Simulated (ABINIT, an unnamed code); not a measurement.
## How the form of the self-energy moves the gap of SnS (Pnma)

Wanted: the gap of SnS (Pnma) under several approximations, with cost.

Main program and level: ABINIT 10.8.3; PBE and many-body steps on it, plane waves.

**Experimental background.**

- Gap 1.48 eV: direct optical gap for light polarized along armchair (y), Gamma-Y valley, Tauc plot; polarized reflection/transmission, direct Tauc plot; 300 K; bulk crystal (“Accessing valley degree of freedom in bulk Tin(II) sulfide at room temperature”, 2018, pmc:5899090).

- Gap 1.09 eV: fundamental indirect gap at room temperature; optical absorption; 300 K; bulk crystal (exfoliated Bridgman single crystal) (“Linear dichroism of the optical properties of SnS and SnSe van der Waals crystals”, 2024, arxiv:2409.17412).

- Gap 1.07 eV: experimental band gap of bulk SnS, quoted; ceramic (bulk SnS from earlier work) (quoted in “Enhanced Thermoelectric Performance of Tin(II) Sulfide Thin Films Prepared by Aerosol Assisted Chemical Vapor Deposition”, 2023, pmc:10131136).

- Gap 1.29 eV: direct gap from Tauc plot, p-type film, Tsub 333 C; UV-Vis-IR transmittance, Tauc plot; film (RF-sputtered Cl-containing p-type film without S plasma, 190 nm) on SiO2 glass (“n-type electrical conduction in SnS thin films”, 2021, arxiv:2107.05280).

- Gap 1.05 eV: indirect optical gap; diffuse reflectance UV-Vis spectroscopy; ceramic (sintered textured pellet) (“Topotactic anion-exchange in thermoelectric nanostructured layered tin chalcogenides with reduced selenium content”, 2018, pmc:5939836).

This is a selection; 5 further reports are not listed.

## 1. The starting structure

It takes space group Pnma (No. 62, orthorhombic). Conventional cell: a = 11.200 Å, b = 3.987 Å, c = 4.334 Å, α = 90.00°, β = 90.00°, γ = 90.00°. Nearest to Sn lie 3 S at 2.63 to 2.67 Å. Nearest to S lie 3 Sn at 2.63 to 2.67 Å. Farther neighbours and most contacts between anions are not listed.

The cell and positions come from the Crystallography Open Database and are kept as given unless a step says otherwise.

## 2. Empty states on the mesh, 1×4×4 mesh, 406 bands

This step: ABINIT 10.8.3; DFT, PBE, plane waves, norm-conserving pseudopotentials.

The sums over transitions need many empty states on a uniform mesh; this step solves for them.

The input, run.abi:

```
acell 3*1.0 Angstrom
rprim 
  11.200000000000 0.000000000000 0.000000000000
  0.000000000000 3.987000000000 0.000000000000
  0.000000000000 0.000000000000 4.334000000000
ntypat 2
znucl 50 16
natom 8
typat 1 1 1 1 2 2 2 2
xred 
  0.119400000000 0.250000000000 0.119800000000
  0.380600000000 0.750000000000 0.619800000000
  0.619400000000 0.250000000000 0.380200000000
  0.880600000000 0.750000000000 0.880200000000
  0.850800000000 0.250000000000 0.479300000000
  0.649200000000 0.750000000000 0.979300000000
  0.350800000000 0.250000000000 0.020700000000
  0.149200000000 0.750000000000 0.520700000000
pp_dirpath "pseudos"
pseudos "Sn.upf, S.upf"
ecut 38
ngkpt 1 4 4
nshiftk 1
shiftk 0 0 0
kptopt 1
chksymbreak 0
iscf -2
irdden 1
istwfk *1
nband 406
nbdbuf 36
tolwfr 1e-09
nstep 60
prtvol 0
indata_prefix "in"
outdata_prefix "out"
tmpdata_prefix "tmp"
```

Launch:

```bash
$ OMP_NUM_THREADS=1 mpirun -n 8 abinit run.abi > log
```

Numbers of over 12 decimals in the logs are rounded to 6 here.

Log:

```text
.Version 10.8.3 of ABINIT. v10.8.2 released Aug 2026.

 Symmetries : space group Pn m a (# 62); Bravais oP (primitive ortho.)
[... echo of the input left out ...]
== DATASET  1 ==================================================================
-   mpi_nproc: 8, omp_nthreads: 1 (-1 if OMP is not activated)
-    --> not optimal distribution: autoparal keyword recommended in input file <--

--- !DatasetInfo
iteration_state: {dtset: 1, }
dimensions: {natom: 8, nkpt: 9, mband: 406, nsppol: 1, nspinor: 1, nspden: 1, mpw: 14643, }
cutoff_energies: {ecut:  38.0, pawecutdg:  -1.0, }
[...]
2.93022    2.93380    2.93476    2.93821    2.94813    2.94821    2.96387    2.97222
   2.97245    2.97946    2.98070    2.99226    2.99344    2.99686    3.01177    3.02096
   3.02991    3.04236    3.04967    3.06841    3.07089    3.08221
 prteigrs : prtvol=0 or 1, do not print more k-points.

== END DATASET(S) ==============================================================
================================================================================

 -outvars: echo values of variables after computation  --------
            nband         406
             nkpt           9
          spgroup          62
 [... the other variables as echoed above ...]

 Calculation completed.
```

Elapsed: 12 min, on 8 MPI ranks of AMD EPYC 9R45, shared host; peak memory 1.7 GiB; 1.6 h of CPU time.

This step gave:

| Quantity | Value |
| --- | --- |
| gap | 1.028 eV |
| k of the valence top | 0, 0, 0.5 |
| k of the conduction bottom | 0, 0, 0 |
| least direct gap | 1.418 eV |
| k points computed | 9 |
| lowest point of the top converged band, above the valence top | 70.2808 eV |

On this mesh the gap is 1.028 eV.

The density comes from a self-consistent run that is not shown.

## 3. Screening, 1×4×4 mesh, 184 bands, screening to 114.3 eV

The RPA dielectric matrix is built and inverted for each q.

This step: RPA screening on PBE, plane waves, norm-conserving pseudopotentials.

Changes to run.abi since step 2:

```diff
@@ -26,10 +26,11 @@
 chksymbreak 0
-iscf -2
-irdden 1
 istwfk *1
-nband 406
-nbdbuf 36
-tolwfr 1e-09
-nstep 60
-prtvol 0
+occopt 1
+irdwfk 1
+optdriver 3
+nband 184
+ecuteps 4.2
+inclvkb 2
+awtr 1
+symchi 1
 indata_prefix "in"
```

Log:

```text
.Version 10.8.3 of ABINIT. v10.8.2 released Aug 2026.

 Symmetries : space group Pn m a (# 62); Bravais oP (primitive ortho.)
[... echo of the input left out ...]
== DATASET  1 ==================================================================
-   mpi_nproc: 8, omp_nthreads: 1 (-1 if OMP is not activated)

--- !DatasetInfo
iteration_state: {dtset: 1, }
dimensions: {natom: 8, nkpt: 9, mband: 184, nsppol: 1, nspinor: 1, nspden: 1, mpw: 14643, }
cutoff_energies: {ecut:  38.0, pawecutdg:  -1.0, }
electrons: {nelect:   1.12000000E+02, charge:   0.00000000E+00, occopt:   1.00000000E+00, tsmear:   1.00000000E-02, }

 SCREENING: Calculation of the susceptibility and dielectric matrices

 Based on a program developped by R.W. Godby, V. Olevano, G. Onida, and L. Reining.
 Incorporated in ABINIT by V. Olevano, G.-M. Rignanese, and M. Torrent.
.Using double precision arithmetic ; gwpc =  8

[... cell and pseudopotentials left out ...]
--------------------------------------------------------------------------------

 ==== K-mesh for the wavefunctions ====
 Number of points in the irreducible wedge :     9
[... list of points left out ...]
 Together with  8 symmetry operations and time-reversal symmetry
 yields    16 points in the full Brillouin Zone.

 ==== Q-mesh for the screening function ====
 Number of points in the irreducible wedge :     9
[... list of points left out ...]
 Together with  8 symmetry operations and time-reversal symmetry
 yields    16 points in the full Brillouin Zone.

 setmesh: FFT mesh size selected  =    90x   30x   36
          total number of points  =        97200

 vcoul_init : cutoff-mode = AUXILIARY_FUNCTION
 q-points for optical limit:   1
     1)      0.000010    0.000020    0.000030

- screening: taking advantage of time-reversal symmetry
- Maximum band index for partially occupied states nbvw = 56
- Remaining bands to be divided among processors   nbcw = 128
- Number of bands treated by each node ~16

 Number of electrons calculated from density =  112.0000; Expected =  112.0000
 average of density, n =  0.085757
 r_s =    1.4067
 omega_plasma =   28.2481 [eV]

 calculating chi0 at frequencies [eV] :
  1    0.000000E+00    0.000000E+00
  2    0.000000E+00    2.824813E+01

--------------------------------------------------------------------------------
  q-point number  1        q = ( 0.000000, 0.000000, 0.000000) [r.l.u.]
--------------------------------------------------------------------------------
[... chi0 elements left out ...]
 For q-point:  0.000010 0.000020 0.000030
  dielectric constant =  13.1335
  dielectric constant without local fields =  15.0220

  Average fulfillment of the sum rule on Im[epsilon] for q-point    1 :     43.01  [%]
[... wings left out ...]
  q-point number  2        q = ( 0.000000, 0.250000, 0.000000) [r.l.u.]
--------------------------------------------------------------------------------
[... chi0 elements left out ...]
  Average fulfillment of the sum rule on Im[epsilon] for q-point    2 :     45.46  [%]

 [... 7 further q-points ...]
```

The job ended after 2.8 min (8 MPI ranks; peak memory 10 GiB).

This step gave:

```
ε∞ with local fields, on this mesh, along the program's q direction : 13.13
the same without local fields                                       : 15.02
plasma frequency                                                    : 28.25 eV
plane waves in the screening matrix                                 : 531
```

Local fields lower ε∞ by 13 %. On a Γ-centred mesh this coarse the value itself is usually too large, while a short band sum pulls it down.

## 4. G0W0, Godby-Needs plasmon pole

The self-energy is evaluated for the states that the input lists, and the levels follow from it, in one-shot runs by the linearised quasiparticle equation.

This step: G0W0 on PBE, plane waves, norm-conserving pseudopotentials.

Changes to run.abi since step 3:

```diff
@@ -29,8 +29,19 @@
 irdwfk 1
-optdriver 3
+optdriver 4
 nband 184
+gwcalctyp 0
+ecutsigx 38
+symsigma 1
+nkptgw 3
+kptgw 
+  0.0000000000 0.0000000000 0.5000000000
+  0.0000000000 0.0000000000 0.0000000000
+  0.0000000000 0.2500000000 0.0000000000
+bdgw 
+  55 58
+  55 58
+  55 58
 ecuteps 4.2
-inclvkb 2
-awtr 1
-symchi 1
+irdscr 1
+ppmodel 1
 indata_prefix "in"
```

Log:

```text
.Version 10.8.3 of ABINIT. v10.8.2 released Aug 2026.

 Symmetries : space group Pn m a (# 62); Bravais oP (primitive ortho.)
[... echo of the input left out ...]
== DATASET  1 ==================================================================
-   mpi_nproc: 8, omp_nthreads: 1 (-1 if OMP is not activated)

--- !DatasetInfo
iteration_state: {dtset: 1, }
dimensions: {natom: 8, nkpt: 9, mband: 184, nsppol: 1, nspinor: 1, nspden: 1, mpw: 14643, }
cutoff_energies: {ecut:  38.0, pawecutdg:  -1.0, }
electrons: {nelect:   1.12000000E+02, charge:   0.00000000E+00, occopt:   1.00000000E+00, tsmear:   1.00000000E-02, }

 SIGMA: Calculation of the GW corrections

 Based on a program developped by R.W. Godby, V. Olevano, G. Onida, and L. Reining.
 Incorporated in ABINIT by V. Olevano, G.-M. Rignanese, and M. Torrent.
.Using double precision arithmetic ; gwpc =  8

[... cell and pseudopotentials left out ...]
--------------------------------------------------------------------------------

 ==== K-mesh for the wavefunctions ====
 Number of points in the irreducible wedge :     9
[... list of points left out ...]
 Together with  8 symmetry operations and time-reversal symmetry
 yields    16 points in the full Brillouin Zone.

 ==== Q-mesh for screening function ====
 Number of points in the irreducible wedge :     9
[... list of points left out ...]
 Together with  8 symmetry operations and time-reversal symmetry
 yields    16 points in the full Brillouin Zone.

 vcoul_init : cutoff-mode = AUXILIARY_FUNCTION
 q-points for optical limit:   1
     1)      0.000010    0.000020    0.000030
 setmesh: FFT mesh size selected  =   128x   50x   54
          total number of points  =       345600

 Number of electrons calculated from density =  112.0000; Expected =  112.0000
 average of density, n =  0.085757
 r_s =    1.4067
 omega_plasma =   28.2481 [eV]

 === KS Band Gaps ===
  >>>> For spin  1
   Minimum direct gap =   1.4178 [eV], located at k-point      :   0.0000  0.2500  0.0000
   Fundamental gap    =   1.0279 [eV], Top of valence bands at :   0.0000  0.0000  0.5000
                                       Bottom of conduction at :   0.0000  0.0000  0.0000
 SIGMA fundamental parameters:
 PLASMON POLE MODEL  1
 number of plane-waves for SigmaX                14641
 number of plane-waves for SigmaC and W            531
 number of plane-waves for wavefunctions         14641
 number of bands                                   184
 number of independent spin polarizations            1
 number of spinorial components                      1
 number of k-points in IBZ                           9
 number of q-points in IBZ                           9
 number of symmetry operations                       8
 number of k-points in BZ                           16
 number of q-points in BZ                           16
 number of frequencies for dSigma/dE                 9
 frequency step for dSigma/dE [eV]                0.25
 number of omega for Sigma on real axis              0
 max omega for Sigma on real axis  [eV]           0.00
 zcut for avoiding poles [eV]                     0.10

 EPSILON^-1 parameters (SCR file):
 dimension of the eps^-1 matrix on file            531
 dimension of the eps^-1 matrix used               531
 number of plane-waves for wavefunctions         14641
 number of bands                                   184
 number of q-points in IBZ                           9
 number of frequencies                               2
 number of real frequencies                          1
 number of imag frequencies                          1

 matrix elements of self-energy operator (all in [eV])

 Perturbative Calculation

--- !SelfEnergy_ee
iteration_state: {dtset: 1, }
kpoint     : [   0.000,    0.000,    0.500, ]
spin       : 1
KS_gap     :    1.593
QP_gap     :    1.859
Delta_QP_KS:    0.266
data: !SigmaeeData |
     Band     E0 <VxcDFT>   SigX SigC(E0)      Z dSigC/dE  Sig(E)    E-E0       E
       55   6.425 -13.141 -13.819   0.882   0.787  -0.271 -12.980   0.160   6.585
       56   6.425 -13.141 -13.819   0.882   0.787  -0.271 -12.980   0.160   6.585
       57   8.019 -11.387  -7.920  -2.934   0.799  -0.251 -10.961   0.426   8.445
       58   8.019 -11.387  -7.920  -2.934   0.799  -0.251 -10.961   0.426   8.445

--- !SelfEnergy_ee
iteration_state: {dtset: 1, }
kpoint     : [   0.000,    0.000,    0.000, ]
spin       : 1
KS_gap     :    1.473
QP_gap     :    1.942
Delta_QP_KS:    0.469
data: !SigmaeeData |
     Band     E0 <VxcDFT>   SigX SigC(E0)      Z dSigC/dE  Sig(E)    E-E0       E
       55   5.718 -12.859 -15.107   2.116   0.772  -0.296 -12.961  -0.102   5.615
       56   5.980 -13.082 -15.043   1.926   0.773  -0.294 -13.109  -0.028   5.953
[...]
--- !SelfEnergy_ee
iteration_state: {dtset: 1, }
kpoint     : [   0.000,    0.250,    0.000, ]
spin       : 1
KS_gap     :    1.418
QP_gap     :    1.680
Delta_QP_KS:    0.262
data: !SigmaeeData |
     Band     E0 <VxcDFT>   SigX SigC(E0)      Z dSigC/dE  Sig(E)    E-E0       E
[...]
56   6.269 -13.388 -14.585   1.306   0.781  -0.280 -13.303   0.085   6.354
       57   7.687 -10.739  -7.294  -3.010   0.798  -0.253 -10.392   0.347   8.034
       58   7.944 -10.945  -6.849  -3.493   0.799  -0.252 -10.463   0.482   8.426

== END DATASET(S) ==============================================================
================================================================================

 -outvars: echo values of variables after computation  --------
           etotal      0.0000000000E+00
            nband         184
             nkpt           9
          spgroup          62
 [... the other variables as echoed above ...]

 Calculation completed.
```

Wall time 38 s (8 MPI ranks); peak memory 6 GiB; 5.1 min of CPU time.

This step gave:

| Property | Result |
| --- | --- |
| G0W0 gap on the points computed | 1.310 eV |
| starting gap on the mesh | 1.028 eV |
| k of the valence top | 0, 0, 0.5 |
| k of the conduction bottom | 0, 0, 0 |
| Z at the valence top | 0.787 |
| Z at the conduction bottom | 0.799 |
| least direct G0W0 gap on the computed points | 1.680 eV |

The gap on the mesh goes from 1.03 eV to 1.31 eV, a correction of +0.28 eV.

## 5. G0W0, von der Linden-Horsch plasmon pole

Changes to run.abi since step 4:

```diff
@@ -45,3 +45,3 @@
 irdscr 1
-ppmodel 1
+ppmodel 3
 indata_prefix "in"
```

Log:

```text
.Version 10.8.3 of ABINIT. v10.8.2 released Aug 2026.

 Symmetries : space group Pn m a (# 62); Bravais oP (primitive ortho.)
[... echo of the input left out ...]
== DATASET  1 ==================================================================
-   mpi_nproc: 8, omp_nthreads: 1 (-1 if OMP is not activated)

--- !DatasetInfo
iteration_state: {dtset: 1, }
dimensions: {natom: 8, nkpt: 9, mband: 184, nsppol: 1, nspinor: 1, nspden: 1, mpw: 14643, }
cutoff_energies: {ecut:  38.0, pawecutdg:  -1.0, }
electrons: {nelect:   1.12000000E+02, charge:   0.00000000E+00, occopt:   1.00000000E+00, tsmear:   1.00000000E-02, }

 SIGMA: Calculation of the GW corrections

 Based on a program developped by R.W. Godby, V. Olevano, G. Onida, and L. Reining.
 Incorporated in ABINIT by V. Olevano, G.-M. Rignanese, and M. Torrent.
.Using double precision arithmetic ; gwpc =  8

[... cell and pseudopotentials left out ...]
--------------------------------------------------------------------------------

 ==== K-mesh for the wavefunctions ====
 Number of points in the irreducible wedge :     9
[... list of points left out ...]
 Together with  8 symmetry operations and time-reversal symmetry
 yields    16 points in the full Brillouin Zone.

 ==== Q-mesh for screening function ====
 Number of points in the irreducible wedge :     9
[... list of points left out ...]
 Together with  8 symmetry operations and time-reversal symmetry
 yields    16 points in the full Brillouin Zone.

 vcoul_init : cutoff-mode = AUXILIARY_FUNCTION
 q-points for optical limit:   1
     1)      0.000010    0.000020    0.000030
 setmesh: FFT mesh size selected  =   128x   50x   54
          total number of points  =       345600

 Number of electrons calculated from density =  112.0000; Expected =  112.0000
[...]
number of plane-waves for wavefunctions         14641
 number of bands                                   184
 number of q-points in IBZ                           9
 number of frequencies                               2
 number of real frequencies                          1
 number of imag frequencies                          1

 matrix elements of self-energy operator (all in [eV])

 Perturbative Calculation

--- !SelfEnergy_ee
iteration_state: {dtset: 1, }
kpoint     : [   0.000,    0.000,    0.500, ]
spin       : 1
KS_gap     :    1.593
QP_gap     :    1.877
Delta_QP_KS:    0.284
data: !SigmaeeData |
     Band     E0 <VxcDFT>   SigX SigC(E0)      Z dSigC/dE  Sig(E)    E-E0       E
       55   6.425 -13.141 -13.819   0.576   0.855  -0.169 -13.228  -0.087   6.338
       56   6.425 -13.141 -13.819   0.576   0.855  -0.169 -13.228  -0.087   6.338
       57   8.019 -11.387  -7.920  -3.239   0.865  -0.156 -11.191   0.196   8.215
[...]
--- !SelfEnergy_ee
iteration_state: {dtset: 1, }
kpoint     : [   0.000,    0.000,    0.000, ]
spin       : 1
KS_gap     :    1.473
QP_gap     :    1.952
Delta_QP_KS:    0.479
data: !SigmaeeData |
     Band     E0 <VxcDFT>   SigX SigC(E0)      Z dSigC/dE  Sig(E)    E-E0       E
[...]
--- !SelfEnergy_ee
iteration_state: {dtset: 1, }
kpoint     : [   0.000,    0.250,    0.000, ]
spin       : 1
KS_gap     :    1.418
QP_gap     :    1.664
Delta_QP_KS:    0.246
data: !SigmaeeData |
     Band     E0 <VxcDFT>   SigX SigC(E0)      Z dSigC/dE  Sig(E)    E-E0       E
[...]
57   7.687 -10.739  -7.294  -3.359   0.866  -0.155 -10.664   0.074   7.761
       58   7.944 -10.945  -6.849  -3.815   0.868  -0.152 -10.701   0.244   8.188

== END DATASET(S) ==============================================================
================================================================================

 -outvars: echo values of variables after computation  --------
           etotal      0.0000000000E+00
            nband         184
             nkpt           9
          spgroup          62
 [... the other variables as echoed above ...]

 Calculation completed.
```

Wall time 25 s (8 MPI ranks); peak memory 5.5 GiB.

This step gave:

```
G0W0 gap on the points computed              : 1.299 eV
starting gap on the mesh                     : 1.028 eV
k of the valence top                         : 0, 0, 0.5
k of the conduction bottom                   : 0, 0, 0
Z at the valence top                         : 0.855
Z at the conduction bottom                   : 0.868
least direct G0W0 gap on the computed points : 1.663 eV
```

Against G0W0 in ABINIT (1×4×4 mesh, 184 bands, screening to 114.3 eV, Godby-Needs plasmon pole), the gap moves by −0.011 eV.

(Part 1 of 2 ends here.)

[Paths, hosts, dates, memory and timing lines, banners, echoed tables and standing remarks are left out of the program output.]

[Logs are printed without paths, hosts, clocks, repeated set-up lines and the standing remarks that a program may print on its own settings, such as how far it seeks lower states.]

[Runs of the session that timed out or met a known fault of the program may be left out.]

[Hosts, paths, dates, database ids (printed as entryN), source tags and the programs' standing remarks are cut or masked in the printed files.]

[G0W0 gaps are taken among the corrected bands and points alone; a level outside them can change the order at an edge.]

[Where the unnamed code stands beside ABINIT at settings called matched, ABINIT's density can come from a denser mesh and the files from another edition; pairs whose starting gaps differed by over 0.03 eV were left out, so agreement reads better than it is.]
